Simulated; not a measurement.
The crystal is WS2 (Tungstenite).

```
W S
1.0
     3.15320    0.00000    0.00000
    -1.57660    2.73075    0.00000
     0.00000    0.00000   12.32300
W S
2 4
Cartesian
  0.0000 1.8205 3.0808
  1.5766 0.9103 9.2423
  0.0000 1.8205 7.6711
  1.5766 0.9103 1.5096
  0.0000 1.8205 10.8134
  1.5766 0.9103 4.6519
```

The cell and positions come from the Crystallography Open Database and are kept as given unless a step says otherwise. Spin-orbit coupling is left out unless a run names it. PAW set soft_2, made with PBE.

Gaps computed with an electronic-structure code without a self-energy: PBE 0.98 eV, PBE+SOC 0.93 eV, r2SCAN 1.09 eV, HSE06 1.50 eV, PBE0 2.16 eV and DDH-PBE0 1.38 eV. The mean ε∞ by PBE perturbation theory is 11.29.

Question: Estimate the G0W0@PBE gap with 6×6×2 mesh, 681 empty bands, screening to 200 eV, default PAW files.

About 1.39 eV: on its mesh the run moves the gap from 0.98 eV by +0.41 eV. Among the scalar-relativistic levels given, DDH-PBE0 is nearest (−0.01 eV). One-shot corrections scale roughly with one over ε∞, here 0.09. Spin-orbit coupling is not in that value; its −0.05 eV at the PBE level would bring it to about 1.34 eV. Bands and cutoff are finite, so the gap is not at the basis limit. The miss can reach some tenths of an eV and take either sign; the mesh is an error of its own. The 6×6×2 mesh is coarse for this cell (its supercell is 19 Å along the shortest edge). The RPA ε∞ on it, from the PBE start, is 5.92 and 13.89; such meshes misread the long-range screening, most where the gap is narrow. The many-body steps are scalar-relativistic: spin-orbit coupling is not in them.

Measured cost of this study's runs, whether or not they are used above (WS2, 6 atoms), all on 1 × NVIDIA H100 80GB HBM3 (shared by up to 6 runs) with 2 threads of AMD EPYC 7R13 (Zen 3), shared host:

| run | level | k-mesh | cutoff | empty bands | screening cutoff | frequencies | wall time |
| --- | --- | --- | --- | --- | --- | --- | --- |
| SCF and bands | PBE | 12×12×2 | 420 eV | – | – | – | 6.5 s |
| G0W0 | PBE | 6×6×2 | 420 eV | 681 | 200 eV | contour deformation | 30 s |
| SCF and bands | HSE06 | 6×6×2 | 420 eV | – | – | – | 18 s |
| SCF and bands | r2SCAN | 12×12×2 | 500 eV | – | – | – | 8.7 s |
| SCF and bands | PBE, spin-orbit | 12×12×2 | 420 eV | – | – | – | 12 s |
| dielectric response | PBE | 9×9×2 | 420 eV | – | – | – | 48 s |
| SCF and bands | PBE0 | 6×6×2 | 420 eV | – | – | – | 26 s |
| SCF and bands | dielectric-dependent PBE0 | 6×6×2 | 420 eV | – | – | – | 50 s |

[Paths, hosts, dates, memory and timing lines, banners, echoed tables and standing remarks are left out of the program output.]

[Logs are printed without paths, hosts, clocks, repeated set-up lines and the standing remarks that a program may print on its own settings, such as how far it seeks lower states.]

[Runs of the session that timed out or met a known fault of the program may be left out.]

[Cells called generated may have been cut or substituted from an entry of the Crystallography Open Database or the Materials Project.]

[Hosts, paths, dates, database ids (printed as entryN), source tags and the programs' standing remarks are cut or masked in the printed files.]
